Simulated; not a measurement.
# Angle-resolved view of monolayer CrClO, part 3 of 5

How far below the vacuum do the levels of monolayer CrClO lie, and where along the normal do they sit?

DFT, LDA+U, plane-wave PAW, default files, scalar-relativistic (the session's first sound run).

So far, ionisation potential, upper face (eV): step 3 (relaxation) 6.77.

## 4. Layer-resolved bands, DOS and potential

The main run: bands along the zone's path, the projected DOS and the planar potential.

File input.yaml:

```yaml
crystal:
  lattice:
    - [3.1314080217, 0.0, 0.0]
    - [0.0, 3.800888342, 0.0]
    - [0.0, 0.0, 20.0669588384]
  atoms:
    - { symbol: Cl, position: [0.5, 0.0, 0.6251099261] }
    - { symbol: Cr, position: [0.0, 0.0, 0.5416391608], spin: 3.0 }
    - { symbol: O, position: [0.0, 0.5, 0.5204936931] }
    - { symbol: O, position: [0.5, 0.0, 0.4795063069] }
    - { symbol: Cr, position: [0.5, 0.5, 0.4583608392], spin: 3.0 }
    - { symbol: Cl, position: [0.0, 0.5, 0.3748900739] }
magnetization:
  spin_polarized: true
kpoints:
  mp_grid: { grid: [8, 8, 1] }
scf:
  occupations: { method: fermi_dirac, width: 0.02 }
  n_extra_bands: 8
hamiltonian:
  xc: lda
  pseudopotentials: { kind: paw }
  hubbard: [{ species: Cr, l: d, u_eff: 3.7 }]
output:
  forces: true
  write_potential: true
  volumetric_format: []
  efg: { contact_densities: true }
  dos:
    projected: true
    de: 0.05
    e_range: [-30, 12]
    method: { smearing: { sigma: 0.12, scheme: gaussian } }
  eigenstates:
    kpoints:
      - [0.5, 0.0, 0.0]
      - [0.46428571, 0.0, 0.0]
      - [0.42857143, 0.0, 0.0]
      - [0.39285714, 0.0, 0.0]
      - [0.35714286, 0.0, 0.0]
      - [0.32142857, 0.0, 0.0]
      # [... 40 more points ...]
      - [0.5, 0.1, 0.0]
      - [0.5, 0.05, 0.0]
    e_range: [-8.0, 6.0]
    unfold:
      supercell_matrix: [[1, 0, 0], [0, 1, 0], [0, 0, 1]]
      layers:
        axis: 3
        edges: [0.175557, 0.437935, 0.562065, 0.563045, 0.824442]
```

Run with:

```sh
dft run input.yaml --threads 4 --pin off --max-ram 12288MiB --backend cpu --events-out ev --progress --plain --runs-dir out
```

Numbers of over 12 decimals in the logs are rounded to 6 here.

The log of the run:

```text
[...]
Crystal: 6 atoms, lattice volume = 238.840 Å³
Basis set: ecut = 420 eV, 4661 PW (Γ)
Bands: 35, of which v1, the nominal top of the filled ones, is band 27 counted from 1 (26 counted from 0)
Symmetry: 8 space group operations
[...]
k-points: 25 of 64
[...]
Starting moments: Σ|m| = 6 μB on 2 of 6 sites
[...]
SCF iter   1: F=—  HF=-9849.258306 eV  |F-HF|=—  |Δ(HF+E_count)|=         —  Δρ=6.51e-2 (↑6.51e-2 ↓4.87e-2)  dr2=2.88e1  dr2_m=8.48e-1  M=6.000 μB ∫|m|=6.277 μB  β_m=0.30  ethr=3.10e-3  ⟨swp⟩=10.2  Hψ=9061  notcnv=0
[...]
SCF iter  14: F=-9844.187546 eV  HF=-9844.187546 eV  |F-HF|=1.64e-11  |Δ(HF+E_count)|=   1.79e-9  Δρ=1.51e-7 (↑1.43e-7 ↓1.51e-7)  dr2=7.46e-11  dr2_m=2.20e-11  M=6.000 μB ∫|m|=6.428 μB  ethr=8.83e-12  ⟨swp⟩=6.0  Hψ=10269  notcnv=0
SCF 1 converged in 14 iterations: F = -9844.187546 eV  dr2 = 7.46e-11
[...]
NSCF: frozen V_eff on 48 k-points
SCF converged after 14 iterations
an eigenvalue changed by more than its tolerance at an iteration that met the thresholds in force, so the SCF went on 1 time: the last check found none over its tolerance
Magnetization: 6.0000 μB (30.0000 up, 24.0000 down)
Absolute magnetization: 6.4269 μB (∫|ρ↑−ρ↓|, with the PAW one-centre terms)
[...]
Per-site moments (μB) at R_I (Å): [(-0.022488, 0.945792), (2.442749, 0.803236), (-0.042524, 0.803236), (-0.042524, 0.803236), (2.442749, 0.803236), (-0.022488, 0.945792)]
Free energy (F): -9844.187546 eV
[...]
Internal energy: -9844.187546 eV  (E = F + TS)
E sigma→0 (E₀):  -9844.187546 eV
Fermi energy:    -0.797139 eV
[...]
--- Forces (eV/Å), atoms counted from 1 ---
  atom   1  Cl     0.00000000     0.00000000     0.09765102
  atom   2  Cr     0.00000000     0.00000000     0.04082031
  atom   3  O      0.00000000     0.00000000     0.00217994
  atom   4  O      0.00000000    -0.00000000    -0.00217994
  atom   5  Cr     0.00000000    -0.00000000    -0.04082031
  atom   6  Cl     0.00000000    -0.00000000    -0.09765102
  max |Σ_I F_I| component: 1.39e-17 eV/Å
[...]
atom   1  Cl V_zz =   -11.603034   η = 0.0583   by run symmetry: allowed
[...]
atom   2  Cr V_zz =    -2.085302   η = 0.0852   by run symmetry: allowed
[...]
atom   3  O  V_zz =    -1.894102   η = 0.5800   by run symmetry: allowed
[...]
atom   4  O  V_zz =    -1.894102   η = 0.5800   by run symmetry: allowed
[...]
atom   5  Cr V_zz =    -2.085302   η = 0.0852   by run symmetry: allowed
[...]
atom   6  Cl V_zz =   -11.603034   η = 0.0583   by run symmetry: allowed
[...]
--- Band table (eV; the first three rows and the last of 50) ---
  k-point 0 ↑: bands = [... 23 lower, -3.8871, -3.8306, -3.6835, -2.9653, -2.8869, -2.0789, -1.5935, 0.1974, ... 4 higher]
  k-point 1 ↑: bands = [... 23 lower, -3.9740, -3.7559, -3.4694, -2.8793, -2.7734, -2.3676, -1.8840, 0.4169, ... 4 higher]
  k-point 2 ↑: bands = [... 23 lower, -4.0293, -3.5747, -3.1064, -2.6812, -2.6618, -2.6606, -2.2955, 0.7751, ... 4 higher]
  k-point 24 ↓: bands = [... 23 lower, -3.7108, 1.8482, 1.8482, 2.1928, 2.1928, 2.5987, 2.5987, 2.9776, ... 4 higher]
Occupation matrices written to <dir>
```

The job ended after 17 s (4 threads of Intel Xeon Platinum 8488C (Sapphire Rapids), shared host; peak memory 1 GiB; 59 s of CPU time).

This step gave:

| Property | Result |
| --- | --- |
| free energy | -9844.1875 eV |
| Fermi energy | -0.7971 eV |
| magnetization | 6 μB |
| absolute magnetization | 6.427 μB |
| site moments | -0.02249, 2.443, -0.04252, -0.04252, 2.443, -0.02249 μB |
| share of occupied states in no projected shell | 0.0072 of the occupied states in the window |
| upper vacuum level less the lowest empty level (Kohn–Sham affinity) | 5.184 eV |
| gap on the path | 1.588 eV |

A(k,E), total, spin up over k along the path and E. Zero: valence-band maximum.

Ten even steps from '_' (0.04 eV⁻¹) to '@' (6.54 eV⁻¹), each cell a mean:
```
____________________________________________________________
____________________________________________________________
____________________________________..::::::::::..__________
____________________..::::--======----::::::::------::..____
----::::::::--====++++++++++++====::........--------======--
----======++++----::::::..________::------::........::--==--
::::::::::::........____________________________________..::
____________________________________________________________
____________________________________________________________
__......::::::::::::..________........______________________
========------::::::------++++++====++++++====----------====
======++==------======**##++======++++====++--::::::::::::==
++++==::::--::::::----------================++##%%########++
..::--==++++++##%%##++++++******--::....::==++++++++**++::..
####**++++**@@@@##%%%%++====--==****++**++--........::**####
++==::::::==----++======....____..--==----========++##++++++
..::----++====--::------====----==--==--........::--........
__..::++==::..______..::::............==##******==....______
====++====--::::::::....::==------==--::::++######**++======
====--......::::::::------==++++--....::--::......::========
++==--::....________..::----::::==++==::______________..==++
____..::::--------::..____..--------==::____________..--..__
```
Columns: k along the path (Å⁻¹) from 0 to 3.66 (not evenly spaced); rows upwards: E (eV) from -6.90 to 5.02.

A(k,E), total, spin dn over k along the path and E. Zero: valence-band maximum.

Ten even steps from '_' (0.08 eV⁻¹) to '@' (7.57 eV⁻¹), each cell a mean:
```
--::::::::......::--====++++******==--::::::--------====----
********##%%@@@@@@%%++--::------====++++******++++**********
######%%%%##++------++++****++++++++++++********++++++++**##
====--------====--======--::::::--====--::::::::::------====
__________......::::......::::....____________________..____
____________________________________________________________
____________________________________________________________
____________________________________________________________
____________________________________________________________
____________________________________________________________
____________________________________________________________
::::....______..::::............________________________..::
..::::----==++++++++==============::..______......::----::..
....::----==++++++==--::::::::::--++========----::..........
**==::::--====------==----::....::==**------------==********
::--======--::::::::::----::--::::....--::::::::----........
::::::--::..__________..::::----------==**######==::......::
======::::--------------========----------------==****++====
======--::....::::::::::::::::::::::..______________..--====
........::::::::::::..______::------::..____________::--::..
____________________........________..::--::::..::--::______
__________________________________________....::..__________
```
Columns: k along the path (Å⁻¹) from 0 to 3.66 (not evenly spaced); rows upwards: E (eV) from -6.90 to 5.02.

A(k,E), top over k along the path and E. Zero: valence-band maximum.

Ten even steps from '0' (0.03 eV⁻¹) to '9' (3.08 eV⁻¹), each cell a mean:
```
000000000011111110000000001110
111111222210000000111111111111
111111100011111111112111111111
000000111111111111110011111100
110000011221221110000001111111
000011100000000000010000000000
000000000000000000000000000000
000000000000000000000000000000
000000000000000000000000000000
000111111100000000000000000000
222211111111111111111111111222
433221123344432221111110011234
344455666666667764332223345543
112445677655566666555666643211
554346876666654478976544444555
443344323333233323464444555444
112442111112233333345533221111
234431110011111111134455544322
544211100000111011111233334455
111000000000001100001000001111
100000000000010001100000000001
000000000000000000000000000000
```
Columns: k along the path (Å⁻¹) from 0 to 3.66 (not evenly spaced); rows upwards: E (eV) from -6.90 to 5.02.

A(k,E), middle over k along the path and E. Zero: valence-band maximum.

Values in eV⁻¹, 12 rows by 16 columns, each cell a mean:
```
2.75 2.55 2.64 3.08 3.43 3.00 2.53 2.92 3.18 2.86 2.70 2.84 3.01 2.96 3.08 2.88
4.22 4.31 4.03 3.27 2.53 3.02 3.78 3.45 3.49 4.42 4.71 4.65 4.55 4.37 3.45 3.96
1.90 1.97 2.27 2.90 3.40 3.46 3.12 3.21 3.04 1.92 1.35 1.49 1.59 2.03 3.14 2.14
1.55 1.60 1.52 1.18 1.02 0.74 0.32 0.25 0.25 0.41 0.61 0.37 0.25 0.28 0.55 1.43
0.22 0.24 0.27 0.31 0.36 0.24 0.18 0.19 0.20 0.21 0.19 0.17 0.16 0.16 0.17 0.20
0.85 0.97 1.27 1.26 0.98 1.02 1.12 1.72 1.76 1.63 1.73 1.34 1.23 0.98 0.71 0.80
2.53 2.32 1.86 1.62 1.82 2.09 2.56 2.17 2.14 2.23 2.08 2.31 2.63 2.62 2.37 2.56
2.96 2.87 3.31 4.02 4.08 3.62 2.38 2.08 1.99 1.72 1.74 2.06 1.78 2.27 3.82 3.31
3.06 3.13 2.52 2.46 2.89 2.81 2.32 1.18 1.11 1.87 2.04 2.17 2.65 2.81 2.35 2.58
2.18 2.47 3.12 2.46 1.99 2.40 3.56 3.30 3.08 2.97 3.52 3.58 3.64 2.80 2.13 2.28
3.65 3.23 2.76 2.92 2.90 2.62 2.34 4.04 4.27 3.03 2.25 1.72 1.28 1.98 3.27 3.59
1.49 1.64 1.62 1.49 1.37 1.32 1.55 1.72 2.06 2.87 2.09 1.60 1.60 1.45 1.48 1.60
```
Columns: k along the path (Å⁻¹) from 0 to 3.66 (not evenly spaced); rows upwards: E (eV) from -6.90 to 5.02.

Peaks of A(k,E) at the labelled points: for each region the eleven nearest the zero at most, each over 6 % of that point's highest, and the highest may be left out; weight and spread sum the levels within three half widths or 0.3 eV, so near peaks share levels. Peaks of the spectral function, the first 40 of 132 rows:

| point | weight on | E (eV) | A (1/eV) | weight near the peak | rms spread of levels (eV) |
| --- | --- | --- | --- | --- | --- |
| X | total | -4.26 | 5.253 | 2 | 0 |
| X | total | -3.52 | 5.747 | 2 | 0 |
| X | total | -2.94 | 13.95 | 8 | 0.078 |
| X | total | -1.78 | 5.956 | 6 | 0.176 |
| X | total | -1.42 | 9.226 | 6 | 0.176 |
| X | total | -0.62 | 4.76 | 2 | 0 |
| X | total | 1.8 | 4.609 | 2 | 0 |
| X | total | 2.5 | 4.802 | 2 | 0 |
| X | total | 3.22 | 5.18 | 2 | 0 |
| X | total | 3.86 | 7.382 | 6 | 0.211 |
| X | total | 4.24 | 6.054 | 6 | 0.288 |
| X | top | -4.8 | 2.153 | 1.524 | 0.158 |
| X | top | -3.52 | 1.715 | 0.673 | 0 |
| X | top | -3 | 2.799 | 1.492 | 0.076 |
| X | top | -1.44 | 2.775 | 1.477 | 0.127 |
| X | top | -0.62 | 1.444 | 0.623 | 0 |
| X | top | 1.8 | 0.354 | 0.141 | 0 |
| X | top | 2.5 | 0.669 | 0.291 | 0 |
| X | top | 3.22 | 0.461 | 0.175 | 0 |
| X | top | 3.9 | 0.685 | 0.526 | 0.195 |
| X | top | 4.24 | 0.664 | 0.704 | 0.291 |
| X | top | 4.6 | 0.644 | 0.477 | 0.185 |
| X | middle | -4.24 | 4.559 | 1.948 | 0 |
| X | middle | -3.52 | 2.283 | 0.64 | 0 |
| X | middle | -2.88 | 8.946 | 4.978 | 0.074 |
| X | middle | -1.78 | 3.982 | 3.009 | 0.197 |
| X | middle | -1.4 | 3.699 | 3.009 | 0.197 |
| X | middle | -0.62 | 1.862 | 0.75 | 0 |
| X | middle | 1.8 | 3.866 | 1.702 | 0 |
| X | middle | 2.5 | 3.419 | 1.4 | 0 |
| X | middle | 3.22 | 4.215 | 1.634 | 0 |
| X | middle | 3.78 | 6.136 | 3.358 | 0.087 |
| X | middle | 4.24 | 4.663 | 4.527 | 0.287 |
| Γ | total | -3.82 | 3.477 | 2 | 0.153 |
| Γ | total | -3.5 | 4.288 | 5 | 0.274 |
| Γ | total | -3.12 | 9.066 | 7 | 0.242 |
| Γ | total | -2.26 | 11.11 | 8 | 0.175 |
| Γ | total | -1.34 | 7.1 | 4 | 0.199 |
| Γ | total | -0.48 | 2.788 | 1 | 0 |
| Γ | total | 0 | 2.611 | 1 | 0 |

The DOS has structure finer than the step of the table below, so its rows give means over 1 eV, whole bins alone (the curve runs from -20.9 to 5.07 eV). Peaks (eV: height): total -4.0: 6.45, -2.9: 8.72, -1.9: 7.43, 3.8: 6.84; Cl 3p -4.8: 1.98, -4.0: 2.32, -2.6: 4.39, -1.9: 4.01; O 2p -5.9: 2.33, -5.3: 2.78, -3.9: 2.16, -2.8: 2.31; Cr 3d -2.9: 2.15, -1.7: 2.34, 3.2: 4.52, 3.8: 6.11; Cr 4p* -2.8: 0.105, 2.3: 0.104, 3.3: 0.138, 4.3: 0.161.

* holds the states left over by the projection beside any projected weight of its own. The DOS by E, zero at the valence-band maximum; means over each step; 7 of 8 lines; values in states/eV/cell:

| E (eV) | total | Cl 3p | O 2p | Cr 3d | Cr 4p* | Cr 4s | Cl 3s |
| --- | --- | --- | --- | --- | --- | --- | --- |
| -20 | 1.0e-5 | 0 | 0 | 0 | 0 | 3.0e-6 | 0 |
| -19 | 0.785 | 0.00188 | 0.00593 | 0.0236 | 0.00653 | 0.177 | 0.00155 |
| -18 | 3.12 | 0.00429 | 0.0167 | 0.261 | 0.0273 | 0.137 | 0.00280 |
| -17 | 0.0935 | 4.0e-5 | 1.6e-4 | 0.0116 | 4.0e-4 | 2.3e-4 | 5.9e-6 |
| -16 | 0 | 0 | 0 | 0 | 0 | 0 | 0 |
| -15 | 1.87 | 0.0111 | 0.00538 | 0.0468 | 0.00444 | 0.122 | 1.65 |
| -14 | 2.13 | 0.0161 | 0.00452 | 0.0938 | 0.00474 | 0.0463 | 1.96 |
| -13 | 0 | 0 | 0 | 0 | 0 | 0 | 0 |
| -12 | 0 | 0 | 0 | 0 | 0 | 0 | 0 |
| -11 | 0 | 0 | 0 | 0 | 0 | 0 | 0 |
| -10 | 0 | 0 | 0 | 0 | 0 | 0 | 0 |
| -9 | 0 | 0 | 0 | 0 | 0 | 0 | 0 |
| -8 | 0.0906 | 0.00299 | 0.0501 | 0.0324 | 7.8e-4 | 0.00405 | 1.2e-4 |
| -7 | 1.25 | 0.0448 | 0.681 | 0.460 | 0.0146 | 0.0332 | 0.00817 |
| -6 | 2.76 | 0.171 | 1.64 | 0.824 | 0.0347 | 0.0658 | 0.0128 |
| -5 | 4.75 | 1.07 | 2.27 | 1.22 | 0.0595 | 0.0722 | 0.0266 |
| -4 | 4.53 | 1.54 | 1.77 | 1.07 | 0.0480 | 0.0584 | 0.0315 |
| -3 | 6.93 | 3.49 | 1.62 | 1.60 | 0.0797 | 0.0639 | 0.0546 |
| -2 | 5.68 | 2.97 | 0.992 | 1.62 | 0.0570 | 0.0267 | 0.00892 |
| -1 | 3.68 | 1.28 | 0.797 | 1.49 | 0.0611 | 0.0288 | 0.00236 |
| 0 | 0.329 | 0.125 | 0.0715 | 0.124 | 0.00533 | 0.00208 | 6.9e-5 |
| 1 | 0.00962 | 9.6e-4 | 1.2e-4 | 0.00695 | 3.7e-4 | 5.3e-5 | 4.4e-5 |
| 2 | 2.10 | 0.288 | 0.274 | 1.33 | 0.0672 | 0.00517 | 0.0231 |
| 3 | 4.08 | 0.280 | 0.568 | 3.07 | 0.0954 | 0.0132 | 0.0223 |
| 4 | 5.44 | 0.260 | 0.276 | 4.62 | 0.127 | 0.0388 | 0.0239 |

Simulated valence spectra by photon energy, shown to 13 eV, since a deeper line would dwarf them at some energies; the 100 % can be that line's tail at the edge; this run's widths, added to any smearing of the DOS itself: Gaussian 0.15 eV, Lorentzian 0.1 eV plus 0.08 an eV of depth. Table of intensity by binding energy, zero at the valence-band maximum; values in % of the maximum within 13 eV:

| binding energy (eV) | 21.2 eV | 40.8 eV | 60 eV | 1486.7 eV | 8047.8 eV |
| --- | --- | --- | --- | --- | --- |
| -1.0 | 1.49 | 1.89 | 1.83 | 1.78 | 2.41 |
| -0.5 | 2.22 | 2.78 | 2.71 | 2.51 | 3.01 |
| 0.0 | 5.72 | 7.20 | 7.07 | 5.91 | 5.38 |
| 0.5 | 27.2 | 35.9 | 35.1 | 26.5 | 19.9 |
| 1.0 | 51.8 | 70.7 | 69.0 | 50.1 | 35.6 |
| 1.5 | 60.5 | 70.0 | 70.9 | 61.1 | 43.6 |
| 2.0 | 83.2 | 77.3 | 80.7 | 85.4 | 65.4 |
| 2.5 | 87.6 | 85.0 | 85.8 | 87.1 | 71.8 |
| 3.0 | 93.7 | 95.4 | 95.5 | 94.7 | 85.2 |
| 3.5 | 66.6 | 75.2 | 72.6 | 64.6 | 60.7 |
| 4.0 | 62.7 | 84.0 | 77.1 | 55.1 | 51.6 |
| 4.5 | 57.6 | 82.0 | 73.4 | 47.2 | 43.6 |
| 5.0 | 54.7 | 86.3 | 75.9 | 42.9 | 40.8 |
| 5.5 | 40.2 | 75.3 | 64.2 | 27.9 | 28.0 |
| 6.0 | 31.6 | 63.4 | 53.4 | 20.9 | 22.6 |
| 6.5 | 21.7 | 44.8 | 38.0 | 15.1 | 17.4 |
| 7.0 | 14.9 | 31.6 | 26.9 | 10.9 | 14.2 |
| 7.5 | 8.61 | 18.2 | 15.5 | 7.17 | 11.2 |
| 8.0 | 3.81 | 7.73 | 6.71 | 4.47 | 9.21 |
| 8.5 | 2.14 | 4.24 | 3.77 | 3.72 | 9.33 |
| 9.0 | 1.46 | 2.90 | 2.64 | 3.65 | 10.3 |
| 9.5 | 1.09 | 2.23 | 2.09 | 3.89 | 12.0 |
| 10.0 | 0.853 | 1.85 | 1.80 | 4.38 | 14.3 |
| 10.5 | 0.692 | 1.65 | 1.67 | 5.15 | 17.6 |
| 11.0 | 0.575 | 1.56 | 1.65 | 6.34 | 22.4 |
| 11.5 | - | 1.59 | 1.77 | 8.17 | 29.8 |
| 12.0 | - | 1.77 | 2.06 | 11.2 | 41.8 |
| 12.5 | - | 2.18 | 2.66 | 16.5 | 63.0 |

(Continued in part 4 of 5.)

[Logs are printed without paths, hosts, clocks, repeated set-up lines and the standing remarks that a program may print on its own settings, such as how far it seeks lower states.]

[Hosts, paths, dates, database ids (printed as entryN), source tags and the programs' standing remarks are cut or masked in the printed files.]

[Maps of the electrostatic potential energy from the program leave out the sawtooth potential of an applied field or a dipole correction, so their vacuum need not be flat; work functions include it.]
